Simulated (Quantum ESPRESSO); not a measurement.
# BN (P6_3/mmc): potentials for phonons

Wanted: the same phonon run on BN (P6_3/mmc) at several levels.

Program: Quantum ESPRESSO 7.5. Level of theory: DFT LDA, scalar-relativistic, plane waves, PseudoDojo norm-conserving pseudopotentials. Results are calculated unless marked as measured.

The database entry behind the starting cell differs from later determinations by our own check (about 0.3 % short, minor phase), so it need not match the best structure at ambient conditions.

**1. The structure**

It takes space group P6_3/mmc (No. 194, hexagonal). The conventional cell has a = 2.498 Å, b = 2.498 Å, c = 6.636 Å, α = 90.00°, β = 90.00°, γ = 120.00°. B has 3 N at 1.44 Å nearest. Nearest to N lie 3 B at 1.44 Å. Farther neighbours and most contacts between anions are not listed.

As a file:

```
B N
1.0
     2.49824    0.00000    0.00000
    -1.24912    2.16354    0.00000
     0.00000    0.00000    6.63570
B N
2 2
Direct
  0.33333 0.66667 0.25000
  0.66667 0.33333 0.75000
  0.33333 0.66667 0.75000
  0.66667 0.33333 0.25000
```

**2. A probe with smearing**

A cheap run with smearing and empty bands tells whether the crystal has a gap, which decides between fixed occupations and smearing later on.

probe.in reads:

```
&control
   calculation = 'scf'
   prefix = 'x'
   outdir = './tmp'
   pseudo_dir = './pseudo'
   tprnfor = .true.
   tstress = .true.
   verbosity = 'high'
/
&system
   ibrav = 4
   celldm(1) = 4.72098939
   celldm(3) = 2.65614993
   nat = 4
   ntyp = 2
   ecutwfc = 72.0
   occupations = 'smearing'
   smearing = 'gaussian'
   degauss = 0.01
/
&electrons
   conv_thr = 1.0d-07
   mixing_beta = 0.7
   electron_maxstep = 100
/
ATOMIC_SPECIES
 B      10.8100  B.upf
 N      14.0070  N.upf
ATOMIC_POSITIONS crystal
 B      0.333333333   0.666666667   0.250000000
 B      0.666666667   0.333333333   0.750000000
 N      0.333333333   0.666666667   0.750000000
 N      0.666666667   0.333333333   0.250000000
K_POINTS automatic
 9 9 4 0 0 0
```

Launch:

```console
$ OMP_NUM_THREADS=1 mpirun -n 4 pw.x -nk 4 -in probe.in > probe.out
```

Output:

```text
[banners, grids, parts of the stress and lines that vanish by symmetry left out]
Program PWSCF v.7.5
     bravais-lattice index     =            4
     lattice parameter (alat)  =       4.7210  a.u.
[...]
kinetic-energy cutoff     =      72.0000  Ry
     charge density cutoff     =     288.0000  Ry
     scf convergence threshold =      1.0E-07
[...]
Exchange-correlation= SLA  PW   NOGX NOGC
                           (   1   4   0   0   0   0   0)
[...]
24 Sym. Ops., with inversion, found (12 have fractional translation)
[...]
(     0          1          0      )
                  (     0          0          1      )
[...]
(  0.0000000  1.0000000  0.0000000 )
                  (  0.0000000  0.0000000  1.0000000 )
[...]
(     0         -1          0      )       (  0.0000000 )
[...]
(  0.0000000  0.0000000  1.0000000 )
[...]
number of k points=    36  Gaussian smearing, width (Ry)=  0.0100
[...]
c_bands:  1 eigenvalues not converged
     c_bands:  2 eigenvalues not converged
[...]
End of self-consistent calculation
[...]
the Fermi energy is     6.8405 ev
!    total energy              =     -53.68448829 Ry
[...]
convergence has been achieved in   9 iterations
[...]
atom    1 type  1   force =     0.00000000   -0.00000000   -0.00000000
     atom    2 type  1   force =     0.00000000    0.00000000    0.00000000
     atom    3 type  2   force =     0.00000000    0.00000000    0.00000000
     atom    4 type  2   force =    -0.00000000    0.00000000    0.00000000
[...]
Total force =     0.000000     Total SCF correction =     0.000000
[...]
total   stress  (Ry/bohr**3)                   (kbar)     P=      -35.53
[...]
XML data file, charge density, pseudopotentials, collected wavefunctions

   JOB DONE.
```

The job ended after 4.6 s (4 MPI ranks of Arm Neoverse V2, shared host; 18 s of CPU time).

Numbers from this step:

* volume per atom: 8.967 Å³
* pressure: -3.553 GPa
* gap on the k-mesh: 4.258 eV

A gap of 4.3 eV opens on this mesh, so the crystal is taken as an insulator; the start stands at -3.6 GPa.

**3. Relaxation**

Frequencies change by per cents with a per cent of volume, so the structure is first brought to rest at this level of theory.

relax.in reads:

```
&control
   calculation = 'vc-relax'
   prefix = 'x'
   outdir = './tmp'
   pseudo_dir = './pseudo'
   tprnfor = .true.
   tstress = .true.
   forc_conv_thr = 2.0d-05
   etot_conv_thr = 1.0d-07
   nstep = 40
/
&system
   ibrav = 4
   celldm(1) = 4.72098939
   celldm(3) = 2.65614993
   nat = 4
   ntyp = 2
   ecutwfc = 72.0
   occupations = 'fixed'
   nbnd = 10
/
&electrons
   conv_thr = 1.0d-11
   mixing_beta = 0.7
   electron_maxstep = 100
/
&ions
/
&cell
   press_conv_thr = 0.2
/
ATOMIC_SPECIES
 B      10.8100  B.upf
 N      14.0070  N.upf
ATOMIC_POSITIONS crystal
 B      0.333333333   0.666666667   0.250000000
 B      0.666666667   0.333333333   0.750000000
 N      0.333333333   0.666666667   0.750000000
 N      0.666666667   0.333333333   0.250000000
K_POINTS automatic
 9 9 4 0 0 0
```

Launch:

```console
$ OMP_NUM_THREADS=1 mpirun -n 4 pw.x -nk 4 -in relax.in > relax.out
```

Output:

```text
[banners, grids, parts of the stress and lines that vanish by symmetry left out]
[banner, memory and clock lines left out]
Program PWSCF v.7.5

[...]
kinetic-energy cutoff     =      72.0000  Ry
     charge density cutoff     =     288.0000  Ry
     scf convergence threshold =      1.0E-11
[...]
energy convergence thresh.=      1.0E-07
     force convergence thresh. =      2.0E-05
     press convergence thresh. =      2.0E-01
     Exchange-correlation= SLA  PW   NOGX NOGC
                           (   1   4   0   0   0   0   0)
[...]
24 Sym. Ops., with inversion, found (12 have fractional translation)
[...]
number of k points=    36
[...]
End of self-consistent calculation
[...]
highest occupied, lowest unoccupied level (ev):     4.4935    8.7507
!    total energy              =     -53.68448833 Ry
[...]
convergence has been achieved in  18 iterations
[...]
atom    1 type  1   force =     0.00000000   -0.00000000    0.00000000
     atom    2 type  1   force =    -0.00000000    0.00000000   -0.00000000
     atom    3 type  2   force =     0.00000000    0.00000000    0.00000000
     atom    4 type  2   force =     0.00000000    0.00000000   -0.00000000
     Total force =     0.000000     Total SCF correction =     0.000000
[...]
total   stress  (Ry/bohr**3)                   (kbar)     P=      -35.82
[...]
number of bfgs steps    =   0
[...]
CELL_PARAMETERS (alat=  4.72098939)
[...]
ATOMIC_POSITIONS (crystal)
B                0.3333333330        0.6666666670        0.2500000000
B                0.6666666670        0.3333333330        0.7500000000
N                0.3333333330        0.6666666670        0.7500000000
N                0.6666666670        0.3333333330        0.2500000000
[...]
New effective cutoffs (rho, wfc):  292.15   73.17
[...]
End of self-consistent calculation
[...]
highest occupied, lowest unoccupied level (ev):     4.6600    8.9571
!    total energy              =     -53.68459337 Ry
[...]
convergence has been achieved in  10 iterations
[...]
atom    1 type  1   force =     0.00000000   -0.00000000   -0.00000000
     atom    2 type  1   force =    -0.00000000   -0.00000000    0.00000000
     atom    3 type  2   force =    -0.00000000   -0.00000000   -0.00000000
     atom    4 type  2   force =    -0.00000000   -0.00000000    0.00000000
     Total force =     0.000000     Total SCF correction =     0.000000
[...]
total   stress  (Ry/bohr**3)                   (kbar)     P=       25.69
[...]
number of bfgs steps    =   1
[...]
CELL_PARAMETERS (alat=  4.72098939)
[...]
ATOMIC_POSITIONS (crystal)
[...]
New effective cutoffs (rho, wfc):  290.25   72.62
[...]
End of self-consistent calculation
[...]
highest occupied, lowest unoccupied level (ev):     4.6037    8.8800
!    total energy              =     -53.68488390 Ry
[...]
convergence has been achieved in  10 iterations
[...]
atom    1 type  1   force =     0.00000000    0.00000000   -0.00000000
     atom    2 type  1   force =     0.00000000    0.00000000    0.00000000
     atom    3 type  2   force =    -0.00000000    0.00000000   -0.00000000
     atom    4 type  2   force =     0.00000000    0.00000000    0.00000000
     Total force =     0.000000     Total SCF correction =     0.000000
[...]
number of bfgs steps    =   6
[...]
highest occupied, lowest unoccupied level (ev):     4.8229    9.0757
!    total energy              =     -53.68513198 Ry
[...]
convergence has been achieved in   9 iterations
[...]
Total force =     0.000000     Total SCF correction =     0.000000
[...]
total   stress  (Ry/bohr**3)                   (kbar)     P=       -2.08
[...]
number of bfgs steps    =   7
[...]
highest occupied, lowest unoccupied level (ev):     4.9375    9.1811
!    total energy              =     -53.68516092 Ry
[...]
convergence has been achieved in   9 iterations
[...]
Total force =     0.000000     Total SCF correction =     0.000000
[...]
total   stress  (Ry/bohr**3)                   (kbar)     P=        0.03
[...]
number of bfgs steps    =   8
[...]
New effective cutoffs (rho, wfc):  306.01   76.89
[...]
highest occupied, lowest unoccupied level (ev):     4.9302    9.1743
!    total energy              =     -53.68516105 Ry
[...]
convergence has been achieved in   6 iterations
[...]
Total force =     0.000000     Total SCF correction =     0.000000
[...]
total   stress  (Ry/bohr**3)                   (kbar)     P=       -0.03
[...]
number of bfgs steps    =   9
[...]
small trust_radius: resetting bfgs history
[...]
CELL_PARAMETERS (alat=  4.72098939)
[...]
ATOMIC_POSITIONS (crystal)
[...]
New effective cutoffs (rho, wfc):  306.01   76.89
[...]
End of self-consistent calculation
[...]
highest occupied, lowest unoccupied level (ev):     4.9303    9.1745
!    total energy              =     -53.68516105 Ry
[...]
convergence has been achieved in   5 iterations
[...]
atom    1 type  1   force =    -0.00000000   -0.00000000   -0.00000000
     atom    2 type  1   force =     0.00000000    0.00000000    0.00000000
     atom    3 type  2   force =     0.00000000    0.00000000    0.00000000
     atom    4 type  2   force =     0.00000000    0.00000000    0.00000000
     Total force =     0.000000     Total SCF correction =     0.000000
[...]
total   stress  (Ry/bohr**3)                   (kbar)     P=        0.02
[...]
bfgs converged in  11 scf cycles and  10 bfgs steps
[...]
End of BFGS Geometry Optimization
     Final enthalpy           =     -53.6851610525 Ry
     File ./tmp/x.bfgs deleted, as requested
[...]
CELL_PARAMETERS (alat=  4.72098939)
[...]
ATOMIC_POSITIONS (crystal)
[...]
N                0.3333333330        0.6666666670        0.7500000000
N                0.6666666670        0.3333333330        0.2500000000
[...]
Final scf calculation at the relaxed structure.
[...]
kinetic-energy cutoff     =      72.0000  Ry
     charge density cutoff     =     288.0000  Ry
     scf convergence threshold =      1.0E-13
[...]
press convergence thresh. =      2.0E-01
     Exchange-correlation= SLA  PW   NOGX NOGC
                           (   1   4   0   0   0   0   0)
[...]
24 Sym. Ops., with inversion, found (12 have fractional translation)
[...]
number of k points=    36
[...]
c_bands:  1 eigenvalues not converged
     c_bands:  1 eigenvalues not converged
[...]
End of self-consistent calculation
[...]
highest occupied, lowest unoccupied level (ev):     4.9304    9.1749
!    total energy              =     -53.68481365 Ry
[...]
convergence has been achieved in  14 iterations
[...]
atom    1 type  1   force =     0.00000000    0.00000000    0.00000000
     atom    2 type  1   force =     0.00000000   -0.00000000   -0.00000000
     atom    3 type  2   force =     0.00000000    0.00000000    0.00000000
     atom    4 type  2   force =     0.00000000    0.00000000   -0.00000000
     Total force =     0.000000     Total SCF correction =     0.000000
[...]
total   stress  (Ry/bohr**3)                   (kbar)     P=       -2.36
[...]
XML data file, charge density, pseudopotentials, collected wavefunctions
```

It took 35 s on 4 MPI ranks.

Relaxation path:

| step | energy less that of the first step (eV) | largest force (eV/Å) | pressure (GPa) | volume (Å³) |
| --- | --- | --- | --- | --- |
| 1 | 0.0000 | 0.0000 | -3.58 | 35.87 |
| 2 | -0.0014 | 0.0000 | 2.57 | 35.21 |
| 3 | -0.0054 | 0.0000 | -0.31 | 35.44 |
| 4 | -0.0059 | 0.0000 | -0.43 | 35.38 |
| 5 | -0.0064 | 0.0000 | -0.46 | 35.31 |
| 6 | -0.0070 | 0.0000 | -0.43 | 35.19 |
| 7 | -0.0079 | 0.0000 | -0.35 | 35.01 |
| 8 | -0.0088 | 0.0000 | -0.21 | 34.73 |
| 9 | -0.0092 | 0.0000 | 0.00 | 34.37 |
| 10 | -0.0092 | 0.0000 | 0.00 | 34.39 |
| 11 | -0.0092 | 0.0000 | 0.00 | 34.39 |
| 12 | -0.0044 | 0.0000 | -0.24 | 34.39 |

| conventional cell, symmetrised | before | after | change |
| --- | --- | --- | --- |
| a (Å) | 2.498 | 2.488 | -0.4 % |
| b (Å) | 2.498 | 2.488 | -0.4 % |
| c (Å) | 6.636 | 6.415 | -3.3 % |
| volume (Å³/atom) | 8.97 | 8.60 | -4.1 % |

Final coordinates:

```
B N
1.0
     2.48792    0.00000    0.00000
    -1.24396    2.15460    0.00000
     0.00000    0.00000    6.41536
B N
2 2
Direct
  0.33333 0.66667 0.25000
  0.66667 0.33333 0.75000
  0.33333 0.66667 0.75000
  0.66667 0.33333 0.25000
```

The last row of the table of steps is pw.x's closing run on a basis chosen anew for the final cell, so its energy can jump.

Numbers from this step:

```yaml
volume_per_atom: 8.597 Å³
pressure: -0.236 GPa
gap_on_the_k_mesh: 4.244 eV
```

The volume changes by -4.1 % from the cell with which this run began.

**4. Relaxing the cell and atoms**

A variable-cell run keeps the plane waves of its start, so its end shows a stress on a fresh basis; a second run from that cell removes it.

relax.in: that of step 3 with these lines changed.

```diff
@@ -13,4 +13,4 @@
    ibrav = 4
-   celldm(1) = 4.72098939
-   celldm(3) = 2.65614993
+   celldm(1) = 4.70148655
+   celldm(3) = 2.57860268
    nat = 4
```

Output:

```text
[banners, grids, parts of the stress and lines that vanish by symmetry left out]
[banner, memory and clock lines left out]
Program PWSCF v.7.5

[...]
kinetic-energy cutoff     =      72.0000  Ry
     charge density cutoff     =     288.0000  Ry
     scf convergence threshold =      1.0E-11
[...]
energy convergence thresh.=      1.0E-07
     force convergence thresh. =      2.0E-05
     press convergence thresh. =      2.0E-01
     Exchange-correlation= SLA  PW   NOGX NOGC
                           (   1   4   0   0   0   0   0)
[...]
24 Sym. Ops., with inversion, found (12 have fractional translation)
[...]
number of k points=    36
[...]
End of self-consistent calculation
[...]
highest occupied, lowest unoccupied level (ev):     4.9304    9.1749
!    total energy              =     -53.68481365 Ry
[...]
Exchange-correlation= SLA  PW   NOGX NOGC
                           (   1   4   0   0   0   0   0)
[...]
24 Sym. Ops., with inversion, found (12 have fractional translation)
[...]
number of k points=    36
[...]
c_bands:  2 eigenvalues not converged
[...]
End of self-consistent calculation
[...]
highest occupied, lowest unoccupied level (ev):     5.0164    9.2551
!    total energy              =     -53.68475671 Ry
[...]
convergence has been achieved in  14 iterations
[...]
atom    1 type  1   force =     0.00000000    0.00000000    0.00000000
     atom    2 type  1   force =    -0.00000000   -0.00000000   -0.00000000
     atom    3 type  2   force =    -0.00000000   -0.00000000   -0.00000000
     atom    4 type  2   force =    -0.00000000   -0.00000000    0.00000000
     Total force =     0.000000     Total SCF correction =     0.000000
[...]
total   stress  (Ry/bohr**3)                   (kbar)     P=       -0.53
[...]
XML data file, charge density, pseudopotentials, collected wavefunctions
```

Wall time 24 s (4 MPI ranks); 97 s of CPU time.

The steps of the relaxation:

| step | energy less that of the first step (eV) | largest force (eV/Å) | pressure (GPa) | volume (Å³) |
| --- | --- | --- | --- | --- |
| 1 | 0.0000 | 0.0000 | -0.24 | 34.39 |
| 2 | 0.0000 | 0.0000 | 0.01 | 34.35 |
| 3 | -0.0001 | 0.0000 | 0.08 | 34.29 |
| 4 | -0.0002 | 0.0000 | 0.07 | 34.23 |
| 5 | -0.0003 | 0.0000 | 0.03 | 34.15 |
| 6 | -0.0003 | 0.0000 | 0.00 | 34.12 |
| 7 | -0.0003 | 0.0000 | 0.00 | 34.12 |
| 8 | 0.0008 | 0.0000 | -0.05 | 34.12 |

| conventional cell, symmetrised | before | after | change |
| --- | --- | --- | --- |
| a (Å) | 2.488 | 2.488 | -0.0 % |
| b (Å) | 2.488 | 2.488 | -0.0 % |
| c (Å) | 6.415 | 6.367 | -0.8 % |
| volume (Å³/atom) | 8.60 | 8.53 | -0.8 % |

Final coordinates:

```cif
data_structure
_symmetry_space_group_name_H-M 'P 1'
_symmetry_Int_Tables_number 1
_cell_length_a 2.4876
_cell_length_b 2.4876
_cell_length_c 6.3667
_cell_angle_alpha 90.000
_cell_angle_beta 90.000
_cell_angle_gamma 120.000
_cell_volume 34.12
loop_
_atom_site_label
_atom_site_type_symbol
_atom_site_fract_x
_atom_site_fract_y
_atom_site_fract_z
_atom_site_occupancy
B1 B 0.33333 0.66667 0.25000 1
B2 B 0.66667 0.33333 0.75000 1
N3 N 0.33333 0.66667 0.75000 1
N4 N 0.66667 0.33333 0.25000 1
```

Read from the output:

- volume per atom: 8.530 Å³
- pressure: -0.05233 GPa
- gap on the k-mesh: 4.239 eV

The volume changes by -0.8 % from the cell with which this run began.

**5. Self-consistent run for the response**

Perturbation theory inherits every error of the wavefunctions, so the threshold is set near the limit of the arithmetic. With a gap, occupations are fixed, which also allows the response to an electric field.

scf.in reads:

```
&control
   calculation = 'scf'
   prefix = 'x'
   outdir = './tmp'
   pseudo_dir = './pseudo'
   tprnfor = .true.
   tstress = .true.
/
&system
   ibrav = 4
   celldm(1) = 4.70097169
   celldm(3) = 2.55931677
   nat = 4
   ntyp = 2
   ecutwfc = 72.0
   occupations = 'fixed'
   nbnd = 10
/
&electrons
   conv_thr = 1.0d-12
   mixing_beta = 0.7
   electron_maxstep = 100
/
ATOMIC_SPECIES
 B      10.8100  B.upf
 N      14.0070  N.upf
ATOMIC_POSITIONS crystal
 B      0.333333333   0.666666667   0.250000000
 B      0.666666667   0.333333333   0.750000000
 N      0.333333333   0.666666667   0.750000000
 N      0.666666667   0.333333333   0.250000000
K_POINTS automatic
 9 9 4 0 0 0
```

Launch:

```console
$ OMP_NUM_THREADS=1 mpirun -n 4 pw.x -nk 4 -in scf.in > scf.out
```

Output:

```text
[banners, grids, parts of the stress and lines that vanish by symmetry left out]
[banner, memory and clock lines left out]
Program PWSCF v.7.5

[...]
kinetic-energy cutoff     =      72.0000  Ry
     charge density cutoff     =     288.0000  Ry
     scf convergence threshold =      1.0E-12
[...]
Exchange-correlation= SLA  PW   NOGX NOGC
                           (   1   4   0   0   0   0   0)
[...]
24 Sym. Ops., with inversion, found (12 have fractional translation)
[...]
number of k points=    36
[...]
End of self-consistent calculation
[...]
highest occupied, lowest unoccupied level (ev):     5.0164    9.2551
!    total energy              =     -53.68475671 Ry
[...]
convergence has been achieved in  20 iterations
[...]
atom    1 type  1   force =     0.00000000    0.00000000    0.00000000
     atom    2 type  1   force =     0.00000000   -0.00000000    0.00000000
     atom    3 type  2   force =     0.00000000    0.00000000    0.00000000
     atom    4 type  2   force =    -0.00000000   -0.00000000   -0.00000000
     Total force =     0.000000     Total SCF correction =     0.000000
[...]
total   stress  (Ry/bohr**3)                   (kbar)     P=       -0.53
[...]
XML data file, charge density, pseudopotentials, collected wavefunctions
```

Run time: 6.7 s. Hardware: 4 MPI ranks.

The cell stands at -0.052 GPa, close enough for phonons.

[end of part 1 of 3]

[Host names and launcher messages were left out of these logs when they were recorded.]

[Logs are printed without paths, hosts, clocks, repeated set-up lines and the standing remarks that a program may print on its own settings, such as how far it seeks lower states.]

[Hosts, paths, dates, database ids (printed as entryN), source tags and the programs' standing remarks are cut or masked in the printed files.]
